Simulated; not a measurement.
# Co2NiSe4: which magnetic order is lowest, part 2 of 2

Wanted: the moments of Co2NiSe4 and the energy of each order that was tried.

Plane-wave spin-polarised DFT; first run at LDA with U = 2.1 eV on Co d and U = 3.6 eV on Ni d; each input names its own settings.

So far, largest site moment (μB): step 2 (order 1, typed as ferro +++) 0.503; step 3 (order 2, typed as ferri ++−) 0.503.

### 4. Order 3, typed as antiferro q=(0,1/2,0) +−−++−

Level of this step: LDA with U = 2.1 eV on Co d and U = 3.6 eV on Ni d; plane-wave spin-polarised DFT, collinear, default PAW files, self-consistent single point.

Wavevectors q are in fractions of the reciprocal vectors of the first cell as typed.

The shells start from the occupation matrices of the lowest run so far, in the hope that the orders share one orbital state.

This order needs a doubled cell of 14 atoms.

The input, input.yaml:

```yaml
crystal:
  lattice:
    - [6.1129115603, -1.77194528, 0.0]
    - [12.2258231206, 3.54389056, 0.0]
    - [-2.9837682343, 0.0, 5.3413840134]
  atoms:
    - { symbol: Co, position: [0.25986448, 0.12993224, 0.27561865], spin: 3.0 }
    - { symbol: Co, position: [0.25986448, 0.62993224, 0.27561865], spin: -3.0 }
    - { symbol: Co, position: [0.74013552, 0.37006776, 0.72438135], spin: -3.0 }
    - { symbol: Co, position: [0.74013552, 0.87006776, 0.72438135], spin: 3.0 }
    - { symbol: Ni, position: [0.0, 0.0, 0.0], spin: 2.0 }
    - { symbol: Ni, position: [0.0, 0.5, 0.0], spin: -2.0 }
    - { symbol: Se, position: [0.12918035, 0.064590175, 0.46049716] }
    - { symbol: Se, position: [0.12918035, 0.564590175, 0.46049716] }
    - { symbol: Se, position: [0.87081965, 0.435409825, 0.53950284] }
    - { symbol: Se, position: [0.87081965, 0.935409825, 0.53950284] }
    - { symbol: Se, position: [0.36369462, 0.18184731, 0.02555858] }
    - { symbol: Se, position: [0.36369462, 0.68184731, 0.02555858] }
    - { symbol: Se, position: [0.63630538, 0.31815269, 0.97444142] }
    - { symbol: Se, position: [0.63630538, 0.81815269, 0.97444142] }
magnetization:
  spin_polarized: true
kpoints:
  mp_grid: { grid: [8, 4, 4] }
hamiltonian:
  xc: lda
  hubbard:
    occupation_matrices:
      a0_more:
        matrix:
          - [0.9283, 0.0496, 0.0, 0.0584, 0.0]
          - [0.0496, 0.7915, 0.0, -0.1682, 0.0]
          - [0.0, 0.0, 0.6517, 0.0, 0.1414]
          - [0.0584, -0.1682, 0.0, 0.766, 0.0]
          - [0.0, 0.0, 0.1414, 0.0, 0.8893]
      a0_less:
        matrix:
          - [0.9217, 0.056, 0.0, 0.0657, 0.0]
          - [0.056, 0.7865, 0.0, -0.176, 0.0]
          - [0.0, 0.0, 0.6493, 0.0, 0.1419]
          - [0.0657, -0.176, 0.0, 0.7571, 0.0]
          - [0.0, 0.0, 0.1419, 0.0, 0.8817]
      a1_more:
        matrix:
          - [0.9283, 0.0496, 0.0, 0.0584, 0.0]
          - [0.0496, 0.7915, 0.0, -0.1682, 0.0]
          - [0.0, 0.0, 0.6517, 0.0, 0.1414]
          - [0.0584, -0.1682, 0.0, 0.766, 0.0]
          - [0.0, 0.0, 0.1414, 0.0, 0.8893]
      a1_less:
        matrix:
          - [0.9217, 0.056, 0.0, 0.0657, 0.0]
          - [0.056, 0.7865, 0.0, -0.176, 0.0]
          - [0.0, 0.0, 0.6493, 0.0, 0.1419]
          - [0.0657, -0.176, 0.0, 0.7571, 0.0]
          - [0.0, 0.0, 0.1419, 0.0, 0.8817]
      a2_more:
        matrix:
          - [0.8657, 0.0175, 0.0, -0.0037, 0.0]
          - [0.0175, 0.969, 0.0, -0.0013, 0.0]
          - [0.0, 0.0, 0.9702, 0.0, -0.0048]
          - [-0.0037, -0.0013, 0.0, 0.9781, 0.0]
          - [0.0, 0.0, -0.0048, 0.0, 0.9283]
      a2_less:
        matrix:
          - [0.7892, 0.0294, 0.0, -0.0038, 0.0]
          - [0.0294, 0.9595, 0.0, -0.0014, 0.0]
          - [0.0, 0.0, 0.9562, 0.0, -0.0531]
          - [-0.0038, -0.0014, 0.0, 0.9735, 0.0]
          - [0.0, 0.0, -0.0531, 0.0, 0.5532]
    sites:
      - { site: 0, l: d, u_eff: 2.1, starting_ns: [{ spin: up, occupation_matrix: a0_more }, { spin: down, occupation_matrix: a0_less }] }
      - { site: 1, l: d, u_eff: 2.1, starting_ns: [{ spin: up, occupation_matrix: a0_less }, { spin: down, occupation_matrix: a0_more }] }
      - { site: 2, l: d, u_eff: 2.1, starting_ns: [{ spin: up, occupation_matrix: a1_less }, { spin: down, occupation_matrix: a1_more }] }
      - { site: 3, l: d, u_eff: 2.1, starting_ns: [{ spin: up, occupation_matrix: a1_more }, { spin: down, occupation_matrix: a1_less }] }
      - { site: 4, l: d, u_eff: 3.6, starting_ns: [{ spin: up, occupation_matrix: a2_more }, { spin: down, occupation_matrix: a2_less }] }
      - { site: 5, l: d, u_eff: 3.6, starting_ns: [{ spin: up, occupation_matrix: a2_less }, { spin: down, occupation_matrix: a2_more }] }
    projectors: ortho-atomic
scf:
  occupations: { method: fermi_dirac, width: 0.05 }
  lower_state_search: "off"
checkpoint:
  write: ground.run
  compress: false
  write_wavefunctions: false
  write_every: 100000
```

Command:

```console
$ dft run input.yaml --threads 4 --pin off --max-ram 8192MiB --backend cpu --events-out ev --progress --plain --runs-dir out
```

Numbers of over 12 decimals in the logs are rounded to 6 here.

Log:

```text
[...]
Crystal: 14 atoms, lattice volume = 231.426 Å³
Basis set: ecut = 420 eV, 4519 PW (Γ)
Bands: 149, of which v1, the nominal top of the filled ones, is band 116 counted from 1 (115 counted from 0)
Symmetry: 2 space group operations
[...]
k-points: 68 of 128
[...]
Starting moments: Σ|m| = 16 μB on 6 of 14 sites
[...]
Free energy (F): -74859.896228 eV
[...]
Internal energy: -74859.849744 eV  (E = F + TS)
E sigma→0 (E₀):  -74859.872986 eV
Entropy (-TS):   -0.046484 eV (-3.320 meV/atom)
Fermi energy:    12.547069 eV
[...]
--- Specified on-site occupations, and those of the state reported ---
  electrons in the specified blocks: 49.9782 specified, 49.9628 found
[...]
and 4 further, of a largest change up to 0.0324
Occupation matrices written to <dir>
[key lines of the parts left out:]
SCF converged after 24 iterations
Magnetization: 0.0000 μB (116.0000 up, 116.0000 down)
```

It took 96 s on 4 threads of Arm Neoverse V2, shared host; peak memory 3.5 GiB.

Site moment by atom:

```
atom  site moment (μB)
 Co1            -0.092
 Co2             0.092
 Co3             0.092
 Co4            -0.092
 Ni5             0.552
 Ni6            -0.552
 Se7             0.011
 Se8            -0.011
 Se9            -0.011
Se10             0.011
Se11             0.004
Se12            -0.004
Se13            -0.004
Se14             0.004
```

The run ends antiferromagnetic, with moments up to 0.552 μB; some typed moments fell under 0.15 μB, 1.43 meV an atom above the first run in free energy.

### 5. Run 4 (antiferro q=(0,1/2,0) +−+−+−)

A self-consistent run from these starting moments shows which magnetic state they lead to.

To compare like with like, the orbital state of the lowest run so far is carried over.

This order needs a doubled cell of 14 atoms.

Edit input.yaml of step 4 so:

```diff
@@ -8,4 +8,4 @@
     - { symbol: Co, position: [0.25986448, 0.62993224, 0.27561865], spin: -3.0 }
-    - { symbol: Co, position: [0.74013552, 0.37006776, 0.72438135], spin: -3.0 }
-    - { symbol: Co, position: [0.74013552, 0.87006776, 0.72438135], spin: 3.0 }
+    - { symbol: Co, position: [0.74013552, 0.37006776, 0.72438135], spin: 3.0 }
+    - { symbol: Co, position: [0.74013552, 0.87006776, 0.72438135], spin: -3.0 }
     - { symbol: Ni, position: [0.0, 0.0, 0.0], spin: 2.0 }
@@ -73,4 +73,4 @@
       - { site: 1, l: d, u_eff: 2.1, starting_ns: [{ spin: up, occupation_matrix: a0_less }, { spin: down, occupation_matrix: a0_more }] }
-      - { site: 2, l: d, u_eff: 2.1, starting_ns: [{ spin: up, occupation_matrix: a1_less }, { spin: down, occupation_matrix: a1_more }] }
-      - { site: 3, l: d, u_eff: 2.1, starting_ns: [{ spin: up, occupation_matrix: a1_more }, { spin: down, occupation_matrix: a1_less }] }
+      - { site: 2, l: d, u_eff: 2.1, starting_ns: [{ spin: up, occupation_matrix: a1_more }, { spin: down, occupation_matrix: a1_less }] }
+      - { site: 3, l: d, u_eff: 2.1, starting_ns: [{ spin: up, occupation_matrix: a1_less }, { spin: down, occupation_matrix: a1_more }] }
       - { site: 4, l: d, u_eff: 3.6, starting_ns: [{ spin: up, occupation_matrix: a2_more }, { spin: down, occupation_matrix: a2_less }] }
```

Log:

```text
[...]
Crystal: 14 atoms, lattice volume = 231.426 Å³
Basis set: ecut = 420 eV, 4519 PW (Γ)
Bands: 149, of which v1, the nominal top of the filled ones, is band 116 counted from 1 (115 counted from 0)
Symmetry: 1 space group operations
[...]
k-points: 68 of 128 (time reversal used)
[...]
Starting moments: Σ|m| = 16 μB on 6 of 14 sites
[...]
Free energy (F): -74859.896228 eV
[...]
Internal energy: -74859.849745 eV  (E = F + TS)
E sigma→0 (E₀):  -74859.872987 eV
Entropy (-TS):   -0.046482 eV (-3.320 meV/atom)
Fermi energy:    12.547037 eV
[...]
--- Specified on-site occupations, and those of the state reported ---
  electrons in the specified blocks: 49.9782 specified, 49.9629 found
[...]
and 4 further, of a largest change up to 0.0207
Occupation matrices written to <dir>
[key lines of the parts left out:]
SCF converged after 26 iterations
Magnetization: 0.0000 μB (116.0000 up, 116.0000 down)
```

Elapsed: 3.3 min, on 4 threads; peak memory 3.4 GiB.

The run ends antiferromagnetic, with moments up to 0.552 μB; some typed moments fell under 0.15 μB, 1.43 meV an atom above the first run in free energy.

### 6. Order 5, typed as antiferro q=(1/2,1/2,1/2) +−−+−+

To compare like with like, the orbital state of the lowest run so far is carried over.

This order needs a doubled cell of 14 atoms.

This run holds the same structure in another cell (a 6.365 → 12.729 Å, b 12.729 → 12.226 Å, c 6.118 → 6.439 Å, α 117.9 → 60.9°, β 117.9 → 57.1°, γ 32.3 → 16.2°).

The input, input.yaml:

```yaml
crystal:
  lattice:
    - [12.2258231206, -3.54389056, 0.0]
    - [12.2258231206, 0.0, 0.0]
    - [3.129143326, -1.77194528, 5.3413840134]
  atoms:
    - { symbol: Co, position: [0.862190675, 0.25986448, 0.27561865], spin: 3.0 }
    - { symbol: Co, position: [0.362190675, 0.25986448, 0.27561865], spin: -3.0 }
    - { symbol: Co, position: [0.637809325, 0.74013552, 0.72438135], spin: -3.0 }
    - { symbol: Co, position: [0.137809325, 0.74013552, 0.72438135], spin: 3.0 }
    - { symbol: Ni, position: [0.0, 0.0, 0.0], spin: -2.0 }
    - { symbol: Ni, position: [0.5, 0.0, 0.0], spin: 2.0 }
    - { symbol: Se, position: [0.76975142, 0.12918035, 0.46049716] }
    - { symbol: Se, position: [0.26975142, 0.12918035, 0.46049716] }
    - { symbol: Se, position: [0.73024858, 0.87081965, 0.53950284] }
    - { symbol: Se, position: [0.23024858, 0.87081965, 0.53950284] }
    - { symbol: Se, position: [0.98722071, 0.36369462, 0.02555858] }
    - { symbol: Se, position: [0.48722071, 0.36369462, 0.02555858] }
    - { symbol: Se, position: [0.51277929, 0.63630538, 0.97444142] }
    - { symbol: Se, position: [0.01277929, 0.63630538, 0.97444142] }
magnetization:
  spin_polarized: true
kpoints:
  mp_grid: { grid: [7, 7, 7] }
hamiltonian:
  xc: lda
  hubbard:
    occupation_matrices:
      a0_more:
        matrix:
          - [0.9283, 0.0496, 0.0, 0.0584, 0.0]
          - [0.0496, 0.7915, 0.0, -0.1682, 0.0]
          - [0.0, 0.0, 0.6517, 0.0, 0.1414]
          - [0.0584, -0.1682, 0.0, 0.766, 0.0]
          - [0.0, 0.0, 0.1414, 0.0, 0.8893]
      a0_less:
        matrix:
          - [0.9217, 0.056, 0.0, 0.0657, 0.0]
          - [0.056, 0.7865, 0.0, -0.176, 0.0]
          - [0.0, 0.0, 0.6493, 0.0, 0.1419]
          - [0.0657, -0.176, 0.0, 0.7571, 0.0]
          - [0.0, 0.0, 0.1419, 0.0, 0.8817]
      a1_more:
        matrix:
          - [0.9283, 0.0496, 0.0, 0.0584, 0.0]
          - [0.0496, 0.7915, 0.0, -0.1682, 0.0]
          - [0.0, 0.0, 0.6517, 0.0, 0.1414]
          - [0.0584, -0.1682, 0.0, 0.766, 0.0]
          - [0.0, 0.0, 0.1414, 0.0, 0.8893]
      a1_less:
        matrix:
          - [0.9217, 0.056, 0.0, 0.0657, 0.0]
          - [0.056, 0.7865, 0.0, -0.176, 0.0]
          - [0.0, 0.0, 0.6493, 0.0, 0.1419]
          - [0.0657, -0.176, 0.0, 0.7571, 0.0]
          - [0.0, 0.0, 0.1419, 0.0, 0.8817]
      a2_more:
        matrix:
          - [0.8657, 0.0175, 0.0, -0.0037, 0.0]
          - [0.0175, 0.969, 0.0, -0.0013, 0.0]
          - [0.0, 0.0, 0.9702, 0.0, -0.0048]
          - [-0.0037, -0.0013, 0.0, 0.9781, 0.0]
          - [0.0, 0.0, -0.0048, 0.0, 0.9283]
      a2_less:
        matrix:
          - [0.7892, 0.0294, 0.0, -0.0038, 0.0]
          - [0.0294, 0.9595, 0.0, -0.0014, 0.0]
          - [0.0, 0.0, 0.9562, 0.0, -0.0531]
          - [-0.0038, -0.0014, 0.0, 0.9735, 0.0]
          - [0.0, 0.0, -0.0531, 0.0, 0.5532]
    sites:
      - { site: 0, l: d, u_eff: 2.1, starting_ns: [{ spin: up, occupation_matrix: a0_more }, { spin: down, occupation_matrix: a0_less }] }
      - { site: 1, l: d, u_eff: 2.1, starting_ns: [{ spin: up, occupation_matrix: a0_less }, { spin: down, occupation_matrix: a0_more }] }
      - { site: 2, l: d, u_eff: 2.1, starting_ns: [{ spin: up, occupation_matrix: a1_less }, { spin: down, occupation_matrix: a1_more }] }
      - { site: 3, l: d, u_eff: 2.1, starting_ns: [{ spin: up, occupation_matrix: a1_more }, { spin: down, occupation_matrix: a1_less }] }
      - { site: 4, l: d, u_eff: 3.6, starting_ns: [{ spin: up, occupation_matrix: a2_less }, { spin: down, occupation_matrix: a2_more }] }
      - { site: 5, l: d, u_eff: 3.6, starting_ns: [{ spin: up, occupation_matrix: a2_more }, { spin: down, occupation_matrix: a2_less }] }
    projectors: ortho-atomic
scf:
  occupations: { method: fermi_dirac, width: 0.05 }
  lower_state_search: "off"
checkpoint:
  write: ground.run
  compress: false
  write_wavefunctions: false
  write_every: 100000
```

Log:

```text
[...]
Crystal: 14 atoms, lattice volume = 231.426 Å³
Basis set: ecut = 420 eV, 4507 PW (Γ)
Bands: 149, of which v1, the nominal top of the filled ones, is band 116 counted from 1 (115 counted from 0)
Symmetry: 4 space group operations
[...]
k-points: 100 of 343
[...]
Starting moments: Σ|m| = 16 μB on 6 of 14 sites
[...]
Free energy (F): -74859.898148 eV
[...]
Internal energy: -74859.852296 eV  (E = F + TS)
E sigma→0 (E₀):  -74859.875222 eV
Entropy (-TS):   -0.045852 eV (-3.275 meV/atom)
Fermi energy:    12.523534 eV
[...]
--- Specified on-site occupations, and those of the state reported ---
  electrons in the specified blocks: 49.9782 specified, 49.9861 found
[...]
and 4 further, of a largest change up to 0.0141
Occupation matrices written to <dir>
[key lines of the parts left out:]
SCF converged after 23 iterations
Magnetization: 0.0000 μB (116.0000 up, 116.0000 down)
```

Run time: 2.3 min. Hardware: 4 threads; peak memory 4.8 GiB.

The run ends antiferromagnetic, with moments up to 0.483 μB; some typed moments fell under 0.15 μB, 1.29 meV an atom above the first run in free energy.

### 7. Energies of the orders

Lowest of the starts tried; no proof of the ground state; magnetic atoms are those with over 0.1 μB in the lowest state with moments; «order kept» is no where a typed moment turned over or fell under 0.15 μB. Ranking, by row:

```csv
typed order,final state,order kept,energy over the lowest (meV an atom),energy (meV a magnetic atom),largest moment (μB),net moment (μB a cell),atoms
ferro +++,ferromagnetic,no,0,0,0.503,0.65,7
ferri ++-,ferromagnetic,no,0,0,0.503,-0.65,7
"antiferro q=(1/2,1/2,1/2) +--+-+",antiferromagnetic,no,1.291,9.038,0.483,0,14
"antiferro q=(0,1/2,0) +-+-+-",antiferromagnetic,no,1.428,9.998,0.552,0,14
"antiferro q=(0,1/2,0) +--++-",antiferromagnetic,no,1.428,9.998,0.552,0,14
```

### 8. Summary of results

```yaml
lowest_state_found: ferromagnetic (typed ferro +++)
largest_site_moment_in_that_state: 0.503 μB
net_moment_a_cell_in_that_state: 0.65 μB
next_state: antiferromagnetic, 9.04 meV a magnetic atom higher
```

Of the runs that finished, the ferromagnetic state from the start «ferro +++» lies lowest, with moments up to 0.503 μB, 9.0 meV a magnetic atom below the next, an antiferromagnetic state. A coupling run on the lowest state with moments reads a negative rotation (-3.2 meV a cell at q = (0.12, 0.12, -0.50) of its cell, a point of a coarse mesh), so another order, collinear or not, may lie lower; for orders in the ranking the self-consistent energies outweigh this reading.

**Limits.** The k meshes of the cells are not all equivalent, which blurs small differences. Only free energies at a smearing of 0.05 eV are compared; with states at the Fermi level the differences shift at zero width. Only 3 distinct end states were reached, which is no proof of the ground state: further patterns and wavevectors are not in the ranking. The cell is a computed entry of a database, at its computed volume; whether it is the phase that this substance takes at low temperature was not checked, so the results belong to this structure alone. This state has no gap, for one spin at least. Whether the real crystal is a metal was not checked: correlation or a distortion that this level or cell lacks can open a gap in such compounds, and a U can create order in a metal.

[Logs and program files are shortened in this print: banners, set-up blocks, solver, clock and traceback lines can be left out without a mark of their own.]

[Logs are printed without paths, hosts, clocks, repeated set-up lines and the standing remarks that a program may print on its own settings, such as how far it seeks lower states.]

[Hosts, paths, dates, database ids (printed as entryN), source tags and the programs' standing remarks are cut or masked in the printed files.]

[Where a cell is said to come from a database of computed structures, the database is the Materials Project.]
